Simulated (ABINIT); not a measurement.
# Excitons of BaZnBO3F (P-6): kernels and approximations, part 2 of 3

Wanted: excitons and ε₂ of BaZnBO3F (P-6), with cost.

ABINIT 10.8.3; LDA and many-body steps on it, plane waves. Known limits of the many-body steps: not at the basis limit; d shell near the gap, gap tends to lie low; no spin-orbit coupling; coarse k mesh; bindings not settled in the k mesh.

So far. Step 4 (Self-energy, 3×3×2 mesh, 75 bands, screening to 98 eV): The gap on the mesh goes from 3.59 eV to 5.82 eV, a correction of +2.23 eV. Step 5 (Triplet (no exchange term)): The lowest triplet lies at 5.332 eV; without spin-orbit coupling triplets are dark, so no spectrum is read.

### Step 6. Beyond Tamm-Dancoff

Level of this step: Bethe-Salpeter equation on LDA with a scissors shift, plane waves, norm-conserving pseudopotentials (ABINIT).

The input, run.abi:

```
acell 3*1.0 Angstrom
rprim 
  5.065789999979 0.000000000005 0.000000000000
  -2.532894999994 4.387102830216 0.000000000000
  0.000000000000 0.000000000000 4.279990000000
ntypat 5
znucl 56 30 5 8 9
natom 7
typat 1 2 3 4 4 4 5
xred 
  0.000000000000 0.000000000000 0.000000000000
  0.333333333333 0.666666666667 0.500000000000
  0.666666666667 0.333333333333 0.500000000000
  0.386200000000 0.313000000000 0.500000000000
  0.926800000000 0.613800000000 0.500000000000
  0.687000000000 0.073200000000 0.500000000000
  0.333333333333 0.666666666667 0.000000000000
pp_dirpath "pseudos"
pseudos "Ba.upf, Zn.upf, B.upf, O.upf, F.upf"
ecut 36
ngkpt 3 3 2
nshiftk 1
shiftk 0 0 0
kptopt 1
chksymbreak 0
istwfk *1
occopt 1
irdwfk 1
optdriver 99
bs_calctype 1
mbpt_sciss 2.233 eV
bs_loband 21
nband 32
bs_exchange_term 1
bs_coulomb_term 11
bs_coupling 1
bs_algorithm 1
bs_freq_mesh 0 10 0.1 eV
zcut 0.15 eV
ecuteps 3.6
ecutwfn 18
inclvkb 2
irdscr 1
indata_prefix "in"
outdata_prefix "out"
tmpdata_prefix "tmp"
```

Started as:

```console
OMP_NUM_THREADS=1 mpirun -n 4 abinit run.abi > log
```

Numbers of over 12 decimals in the logs are rounded to 6 here.

The log of the run:

```text
.Version 10.8.3 of ABINIT. v10.8.2 released Aug 2026.

 Symmetries : space group P-6 (#174); Bravais hP (primitive hexag.)
[... echo of the input left out ...]
== DATASET  1 ==================================================================
-   mpi_nproc: 4, omp_nthreads: 1 (-1 if OMP is not activated)

--- !DatasetInfo
iteration_state: {dtset: 1, }
dimensions: {natom: 7, nkpt: 6, mband: 32, nsppol: 1, nspinor: 1, nspden: 1, mpw: 2367, }
cutoff_energies: {ecut:  18.0, pawecutdg:  -1.0, }
electrons: {nelect:   5.80000000E+01, charge:   0.00000000E+00, occopt:   1.00000000E+00, tsmear:   1.00000000E-02, }

 Exciton: Calculation of dielectric properties by solving the Bethe-Salpeter equation
 in frequency domain and reciprocal space on a transitions basis set.
 Based on a program developed by L. Reining, V. Olevano, F. Sottile,
 S. Albrecht, and G. Onida. Incorporated in ABINIT by M. Giantomassi.

.Using double precision arithmetic ; gwpc =  8

[... cell and pseudopotentials left out ...]
--------------------------------------------------------------------------------

 ==== K-mesh for the wavefunctions ====
 Number of points in the irreducible wedge :     6
[... list of points left out ...]
 Together with  6 symmetry operations and time-reversal symmetry
 yields    18 points in the full Brillouin Zone.

 ==== Q-mesh for the screening function ====
 Number of points in the irreducible wedge :     6
[... list of points left out ...]
 Together with  6 symmetry operations and time-reversal symmetry
 yields    18 points in the full Brillouin Zone.

 vcoul_init : cutoff-mode = AUXILIARY_FUNCTION
 q-points for optical limit:   1
     1)      0.000010    0.000020    0.000030
 setmesh: FFT mesh size selected  =    24x   24x   24
          total number of points  =        13824

[...]
q = (  0.000000  0.000000  1.287247) [r.l.u.]
 q = (  1.523583 -0.761792  0.000000) [r.l.u.]
 q = (  0.000000  1.319462  0.000000) [r.l.u.]
 q = (  0.000000  0.000000  1.287247) [r.l.u.]
 Number of electrons calculated from density =   57.7708; Expected =   58.0000
 average of density, n =  0.090000
 r_s =    1.3843
 omega_plasma =   28.9386 [eV]

. Writing resonant excitonic Hamiltonian on file out_BSR; file size=   0.00 [Gb].
. Writing coupling excitonic Hamiltonian on file out_BSC; file size=   0.00 [Gb].
. Direct diagonalization of the full excitonic Hamiltonian, Matrix size= 972
. Using LAPACK sequential version to solve FHv = ev with H positive definite.
 First excitonic eigenvalue:    5.38 [eV].
 Last  excitonic eigenvalue:   12.52 [eV].

 GW  direct gap       6.42  0.00 [eV]
 EXC direct gap       5.38  0.00 [eV]
 EXC binding energy   1.04  0.00 [eV]

 Excitonic eigenvalues up to the GW energy gap [eV]
487 (  5.38  0.00)
488 (  5.39  0.00)
489 (  5.72  0.00)
[...]
496 (  6.41  0.00)
497 (  6.41  0.00)

 Macroscopic dielectric function:
 omega [eV] <KS_RPA_nlf>  <GW_RPA_nlf>  <BSE>
   0.0000   1.6468   0.0000   1.4905   0.0000   1.5852  -0.0000
   0.1000   1.6469   0.0004   1.4906   0.0002   1.5853   0.0003
   0.2000   1.6473   0.0008   1.4907   0.0003   1.5856   0.0006
[...]
0.8000   1.6559   0.0035   1.4942   0.0014   1.5919   0.0025
   0.9000   1.6584   0.0040   1.4952   0.0016   1.5937   0.0029

 Writing KS-RPA macroscopic dielectric function without local fields to file: out_RPA_NLF_MDF
 Writing GW-RPA macroscopic dielectric function without local fields to file: out_GW_NLF_MDF
 Writing EXC Macroscopic dielectric function to file: out_EXC_MDF

== END DATASET(S) ==============================================================
================================================================================

 -outvars: echo values of variables after computation  --------
           etotal      0.0000000000E+00
            nband          32
             nkpt           6
          spgroup         174
 [... the other variables as echoed above ...]

 Calculation completed.
```

This step gave:

```
direct gap of the transition levels              : 6.421 eV
transitions in the window                        : 486
lowest state                                     : 5.38 eV
binding of the lowest state below the direct gap : 1.041 eV
Coulomb term of one mesh cell                    : 1.180 eV
```

The binding is 0.88 times the screened Coulomb term of one mesh cell (1.18 eV), so it is not shown settled.

The lowest state lies at 5.380 eV, 1.041 eV under the direct gap.

The ε₂ has structure finer than the step of the table below, so its rows give means over 0.5 eV, whole bins alone (the curve runs from 0 to 10 eV). Peaks (eV: height): BSE 5.40: 1.08, 7.70: 2.81, 8.70: 2.64; no electron-hole interaction 6.40: 0.588, 8.80: 2.14; Kohn-Sham, no shift 4.20: 0.595, 6.60: 2.23, 7.80: 3.39, 9.00: 1.52.

Mean over the three Cartesian directions of q; broadening 0.15 eV; transition window only. Limits: finite bands, cutoff and mesh; d shell near the gap, gap tends to lie low; no spin-orbit coupling; coarse k mesh; exciton not shown settled in the k mesh. Table of ε₂ by photon energy; means over each step:

```csv
photon energy (eV),BSE,no electron-hole interaction,"Kohn-Sham, no shift"
0.5,0.00156,8.7e-4,0.00216
1.0,0.00323,0.00177,0.00447
1.5,0.00511,0.00278,0.00724
2.0,0.00737,0.00389,0.0108
2.5,0.0103,0.00517,0.0161
3.0,0.0142,0.00674,0.0255
3.5,0.0203,0.00878,0.0530
4.0,0.0313,0.0115,0.300
4.5,0.0584,0.0155,0.231
5.0,0.242,0.0222,0.303
5.5,0.644,0.0371,0.383
6.0,0.298,0.120,0.879
6.5,0.701,0.374,1.78
7.0,1.47,0.192,1.86
7.5,2.24,0.357,2.85
8.0,1.95,0.580,2.56
8.5,2.23,1.35,0.945
9.0,2.01,1.80,1.18
9.5,0.875,2.42,0.468
```

### Step 7. Model screening

Edit run.abi of step 6 so:

```diff
@@ -31,9 +31,9 @@
 mbpt_sciss 2.233 eV
-bs_loband 21
-nband 32
+bs_loband 16
+nband 36
 bs_exchange_term 1
-bs_coulomb_term 11
-bs_coupling 1
-bs_algorithm 1
-bs_freq_mesh 0 10 0.1 eV
+bs_coulomb_term 21
+bs_coupling 0
+bs_algorithm 2
+bs_freq_mesh 0 12 0.1 eV
 zcut 0.15 eV
@@ -42,3 +42,6 @@
 inclvkb 2
-irdscr 1
+mdf_epsinf 2.9
+irdden 1
+bs_haydock_niter 300
+bs_haydock_tol -0.02 0
 indata_prefix "in"
```

The log of the run:

```text
.Version 10.8.3 of ABINIT. v10.8.2 released Aug 2026.

 Symmetries : space group P-6 (#174); Bravais hP (primitive hexag.)
[... echo of the input left out ...]
== DATASET  1 ==================================================================
-   mpi_nproc: 4, omp_nthreads: 1 (-1 if OMP is not activated)

--- !DatasetInfo
iteration_state: {dtset: 1, }
dimensions: {natom: 7, nkpt: 6, mband: 36, nsppol: 1, nspinor: 1, nspden: 1, mpw: 2367, }
cutoff_energies: {ecut:  18.0, pawecutdg:  -1.0, }
electrons: {nelect:   5.80000000E+01, charge:   0.00000000E+00, occopt:   1.00000000E+00, tsmear:   1.00000000E-02, }

 Exciton: Calculation of dielectric properties by solving the Bethe-Salpeter equation
 in frequency domain and reciprocal space on a transitions basis set.
 Based on a program developed by L. Reining, V. Olevano, F. Sottile,
 S. Albrecht, and G. Onida. Incorporated in ABINIT by M. Giantomassi.

.Using double precision arithmetic ; gwpc =  8

[... cell and pseudopotentials left out ...]
--------------------------------------------------------------------------------

 ==== K-mesh for the wavefunctions ====
 Number of points in the irreducible wedge :     6
[... list of points left out ...]
 Together with  6 symmetry operations and time-reversal symmetry
 yields    18 points in the full Brillouin Zone.

 ==== Q-mesh for the screening function ====
 Number of points in the irreducible wedge :     6
[... list of points left out ...]
 Together with  6 symmetry operations and time-reversal symmetry
 yields    18 points in the full Brillouin Zone.

 vcoul_init : cutoff-mode = AUXILIARY_FUNCTION
 q-points for optical limit:   1
     1)      0.000010    0.000020    0.000030
 setmesh: FFT mesh size selected  =    24x   24x   24
          total number of points  =        13824

[...]
q = (  1.319462  0.000000  0.000000) [r.l.u.]
 q = (  0.000000  1.319462  0.000000) [r.l.u.]
 q = (  0.000000  0.000000  1.287247) [r.l.u.]
 q = (  1.523583 -0.761792  0.000000) [r.l.u.]
 q = (  0.000000  1.319462  0.000000) [r.l.u.]
 q = (  0.000000  0.000000  1.287247) [r.l.u.]
 Number of electrons calculated from density =   57.7708; Expected =   58.0000
 average of density, n =  0.090000
 r_s =    1.3843
 omega_plasma =   28.9386 [eV]

. Writing resonant excitonic Hamiltonian on file out_BSR; file size=   0.02 [Gb].
 Writing KS-RPA macroscopic dielectric function without local fields to file: out_RPA_NLF_MDF
 Writing GW-RPA macroscopic dielectric function without local fields to file: out_GW_NLF_MDF
 >>> Haydock algorithm converged twice within haydock_tol=  -2.00E-02 after 136 iterations.
 >>> Haydock algorithm converged twice within haydock_tol=  -2.00E-02 after 121 iterations.
 >>> Haydock algorithm converged twice within haydock_tol=  -2.00E-02 after 122 iterations.
 >>> Haydock algorithm converged twice within haydock_tol=  -2.00E-02 after 135 iterations.
 >>> Haydock algorithm converged twice within haydock_tol=  -2.00E-02 after 121 iterations.
 >>> Haydock algorithm converged twice within haydock_tol=  -2.00E-02 after 122 iterations.
 Writing EXC Macroscopic dielectric function to file: out_EXC_MDF

 Macroscopic dielectric function:
 omega [eV] <KS_RPA_nlf>  <GW_RPA_nlf>  <BSE>
   0.0000   2.1807   0.0000   1.9226   0.0000   2.1291   0.0000
   0.1000   2.1809   0.0006   1.9227   0.0003   2.1293   0.0005
   0.2000   2.1815   0.0012   1.9230   0.0005   2.1298   0.0010
[...]
0.8000   2.1938   0.0050   1.9284   0.0022   2.1402   0.0042
   0.9000   2.1973   0.0057   1.9299   0.0025   2.1432   0.0048

== END DATASET(S) ==============================================================
================================================================================

 -outvars: echo values of variables after computation  --------
           etotal      0.0000000000E+00
            nband          36
             nkpt           6
          spgroup         174
 [... the other variables as echoed above ...]

 Calculation completed.
```

Numbers from this step:

```yaml
direct_gap_of_the_transition_levels: 6.421 eV
transitions_in_the_window: 1764
coulomb_term_of_one_mesh_cell: 1.180 eV
```

### Step 8. Empty states on the mesh, 3×3×4 mesh, 48 bands

This step: DFT, LDA, plane waves, norm-conserving pseudopotentials.

Edit run.abi of step 7 so:

```diff
@@ -20,28 +20,15 @@
 ecut 36
-ngkpt 3 3 2
+ngkpt 3 3 4
 nshiftk 1
-shiftk 0 0 0
-kptopt 1
+shiftk 0.11 0.21 0.31
+kptopt 3
 chksymbreak 0
+iscf -2
+irdden 1
 istwfk *1
-occopt 1
-irdwfk 1
-optdriver 99
-bs_calctype 1
-mbpt_sciss 2.233 eV
-bs_loband 16
-nband 36
-bs_exchange_term 1
-bs_coulomb_term 21
-bs_coupling 0
-bs_algorithm 2
-bs_freq_mesh 0 12 0.1 eV
-zcut 0.15 eV
-ecuteps 3.6
-ecutwfn 18
-inclvkb 2
-mdf_epsinf 2.9
-irdden 1
-bs_haydock_niter 300
-bs_haydock_tol -0.02 0
+nband 48
+nbdbuf 4
+tolwfr 1e-09
+nstep 60
+prtvol 0
 indata_prefix "in"
```

The log of the run:

```text
.Version 10.8.3 of ABINIT. v10.8.2 released Aug 2026.

 Symmetries : space group P-6 (#174); Bravais hP (primitive hexag.)
[... echo of the input left out ...]
== DATASET  1 ==================================================================
-   mpi_nproc: 4, omp_nthreads: 1 (-1 if OMP is not activated)

--- !DatasetInfo
iteration_state: {dtset: 1, }
dimensions: {natom: 7, nkpt: 36, mband: 48, nsppol: 1, nspinor: 1, nspden: 1, mpw: 6650, }
cutoff_energies: {ecut:  36.0, pawecutdg:  -1.0, }
[...]
0.36822    0.39369    0.40655    0.41832    0.44474    0.53868    0.54722    0.55424
   0.62018    0.64952    0.65419    0.67309    0.67732    0.72159    0.73099    0.74192
 prteigrs : prtvol=0 or 1, do not print more k-points.

== END DATASET(S) ==============================================================
================================================================================

 -outvars: echo values of variables after computation  --------
            nband          48
             nkpt          36
          spgroup         174
 [... the other variables as echoed above ...]

 Calculation completed.
```

This step gave:

| Quantity | Value |
| --- | --- |
| gap | 3.871 eV |
| k of the valence top | 0.37, 0.4033, 0.0775 |
| k of the conduction bottom | 0.0367, 0.07, 0.0775 |
| least direct gap | 4.439 eV |
| k points computed | 36 |
| lowest point of the top converged band, above the valence top | 13.98 eV |

On this mesh the gap is 3.871 eV.

### Step 9. Denser, shifted k mesh (3×3×4)

This step: Bethe-Salpeter equation on LDA with a scissors shift, plane waves, norm-conserving pseudopotentials.

Edit run.abi of step 8 so:

```diff
@@ -25,10 +25,23 @@
 chksymbreak 0
-iscf -2
+istwfk *1
+occopt 1
+irdwfk 1
+optdriver 99
+bs_calctype 1
+mbpt_sciss 2.233 eV
+bs_loband 16
+nband 37
+bs_exchange_term 1
+bs_coulomb_term 21
+bs_coupling 0
+bs_algorithm 2
+bs_freq_mesh 0 13 0.1 eV
+zcut 0.15 eV
+ecuteps 3
+ecutwfn 18
+inclvkb 2
+mdf_epsinf 2.9
 irdden 1
-istwfk *1
-nband 48
-nbdbuf 4
-tolwfr 1e-09
-nstep 60
-prtvol 0
+bs_haydock_niter 300
+bs_haydock_tol -0.02 0
 indata_prefix "in"
```

The log of the run:

```text
.Version 10.8.3 of ABINIT. v10.8.2 released Aug 2026.

 Symmetries : space group P-6 (#174); Bravais hP (primitive hexag.)
[... echo of the input left out ...]
== DATASET  1 ==================================================================
-   mpi_nproc: 4, omp_nthreads: 1 (-1 if OMP is not activated)

--- !DatasetInfo
iteration_state: {dtset: 1, }
dimensions: {natom: 7, nkpt: 36, mband: 37, nsppol: 1, nspinor: 1, nspden: 1, mpw: 2360, }
cutoff_energies: {ecut:  18.0, pawecutdg:  -1.0, }
[...]
0.1000   2.2631   0.0006   1.9913   0.0003   2.2413   0.0006
   0.2000   2.2637   0.0012   1.9916   0.0006   2.2419   0.0012
[...]
0.8000   2.2761   0.0050   1.9972   0.0023   2.2535   0.0047
   0.9000   2.2797   0.0057   1.9989   0.0026   2.2569   0.0053

== END DATASET(S) ==============================================================
================================================================================

 -outvars: echo values of variables after computation  --------
           etotal      0.0000000000E+00
            nband          37
             nkpt          36
          spgroup         174
 [... the other variables as echoed above ...]

 Calculation completed.
```

Numbers from this step:

| Item | Value |
| --- | --- |
| direct gap of the transition levels | 6.673 eV |
| transitions in the window | 4032 |
| Coulomb term of one mesh cell | 0.9365 eV |

The ε₂ has structure finer than the step of the table below, so its rows give means over 0.25 eV, whole bins alone (the curve runs from 0 to 13 eV). Peaks (eV: height): BSE 5.700: 1.63, 7.400: 3.43, 8.900: 3.67; no electron-hole interaction 9.300: 3.07, 10.400: 3.70; Kohn-Sham, no shift 7.100: 3.11, 8.200: 3.68.

Mean over the three Cartesian directions of q; broadening 0.15 eV; transition window only. Limits: finite bands, cutoff and mesh; d shell near the gap, gap tends to lie low; no spin-orbit coupling; coarse k mesh; exciton not shown settled in the k mesh. Table of ε₂ by photon energy; means over each step:

```csv
photon energy (eV),BSE,no electron-hole interaction,"Kohn-Sham, no shift"
0.25,0.00144,7.2e-4,0.00155
0.50,0.00291,0.00142,0.00311
0.75,0.00441,0.00212,0.00473
1.00,0.00600,0.00286,0.00642
1.25,0.00764,0.00362,0.00819
1.50,0.00944,0.00441,0.0101
1.75,0.0114,0.00524,0.0123
2.00,0.0135,0.00613,0.0146
2.25,0.0158,0.00706,0.0173
2.50,0.0185,0.00805,0.0205
2.75,0.0216,0.00913,0.0242
3.00,0.0252,0.0103,0.0288
3.25,0.0295,0.0116,0.0348
3.50,0.0347,0.0131,0.0430
3.75,0.0413,0.0147,0.0557
4.00,0.0499,0.0166,0.0814
4.25,0.0614,0.0187,0.165
4.50,0.0782,0.0212,0.304
4.75,0.105,0.0241,0.344
5.00,0.155,0.0277,0.434
5.25,0.280,0.0322,0.476
5.50,0.790,0.0381,0.567
5.75,1.40,0.0463,0.741
6.00,1.02,0.0595,1.01
6.25,1.34,0.0864,1.66
6.50,1.78,0.177,1.83
6.75,2.49,0.309,2.25
7.00,2.47,0.352,2.87
7.25,3.03,0.441,2.83
7.50,3.28,0.480,2.65
7.75,3.15,0.581,3.05
8.00,3.00,0.752,3.46
8.25,2.82,1.06,3.50
8.50,3.15,1.68,3.16
8.75,3.56,1.84,3.29
9.00,3.47,2.29,3.34
9.25,3.01,2.91,3.05
9.50,2.41,2.80,2.92
9.75,2.14,2.66,2.90
10.00,2.12,3.09,2.64
10.25,2.10,3.49,2.29
10.50,1.94,3.47,2.02
10.75,1.86,3.15,1.73
11.00,1.73,3.30,1.49
11.25,1.63,3.33,1.23
11.50,1.45,3.04,1.09
11.75,1.18,2.92,0.980
12.00,0.955,2.90,0.956
12.25,0.830,2.62,0.839
12.50,0.737,2.27,0.732
12.75,0.660,2.01,0.636
```

### Step 10. Empty states on the mesh, 3×3×4 mesh, 48 bands

This step: DFT, LDA, plane waves, norm-conserving pseudopotentials.

Edit run.abi of step 9 so:

```diff
@@ -25,23 +25,10 @@
 chksymbreak 0
+iscf -2
+irdden 1
 istwfk *1
-occopt 1
-irdwfk 1
-optdriver 99
-bs_calctype 1
-mbpt_sciss 2.233 eV
-bs_loband 16
-nband 37
-bs_exchange_term 1
-bs_coulomb_term 21
-bs_coupling 0
-bs_algorithm 2
-bs_freq_mesh 0 13 0.1 eV
-zcut 0.15 eV
-ecuteps 3
-ecutwfn 18
-inclvkb 2
-mdf_epsinf 2.9
-irdden 1
-bs_haydock_niter 300
-bs_haydock_tol -0.02 0
+nband 48
+nbdbuf 4
+tolwfr 1e-09
+nstep 60
+prtvol 0
 indata_prefix "in"
```

The log of the run:

```text
.Version 10.8.3 of ABINIT. v10.8.2 released Aug 2026.

 Symmetries : space group P-6 (#174); Bravais hP (primitive hexag.)
[... echo of the input left out ...]
== DATASET  1 ==================================================================
-   mpi_nproc: 4, omp_nthreads: 1 (-1 if OMP is not activated)

--- !DatasetInfo
iteration_state: {dtset: 1, }
dimensions: {natom: 7, nkpt: 36, mband: 48, nsppol: 1, nspinor: 1, nspden: 1, mpw: 6650, }
cutoff_energies: {ecut:  36.0, pawecutdg:  -1.0, }
[...]
0.36822    0.39369    0.40655    0.41832    0.44474    0.53868    0.54722    0.55424
   0.62018    0.64952    0.65419    0.67309    0.67732    0.72159    0.73099    0.74192
 prteigrs : prtvol=0 or 1, do not print more k-points.

== END DATASET(S) ==============================================================
================================================================================

 -outvars: echo values of variables after computation  --------
            nband          48
             nkpt          36
          spgroup         174
 [... the other variables as echoed above ...]

 Calculation completed.
```

Numbers from this step:

```
gap                                                           : 3.871 eV
k of the valence top                                          : 0.37, 0.4033, 0.0775
k of the conduction bottom                                    : 0.0367, 0.07, 0.0775
least direct gap                                              : 4.439 eV
k points computed                                             : 36
lowest point of the top converged band, above the valence top : 13.98 eV
```

On this mesh the gap is 3.871 eV.

(Continued in part 3 of 3.)

[Paths, hosts, dates, memory and timing lines, banners, echoed tables and standing remarks are left out of the program output.]

[Logs are printed without paths, hosts, clocks, repeated set-up lines and the standing remarks that a program may print on its own settings, such as how far it seeks lower states.]

[Runs of the session that timed out or met a known fault of the program may be left out.]

[Hosts, paths, dates, database ids (printed as entryN), source tags and the programs' standing remarks are cut or masked in the printed files.]

[G0W0 gaps are taken among the corrected bands and points alone; a level outside them can change the order at an edge.]

[Where the unnamed code stands beside ABINIT at settings called matched, ABINIT's density can come from a denser mesh and the files from another edition; pairs whose starting gaps differed by over 0.03 eV were left out, so agreement reads better than it is.]
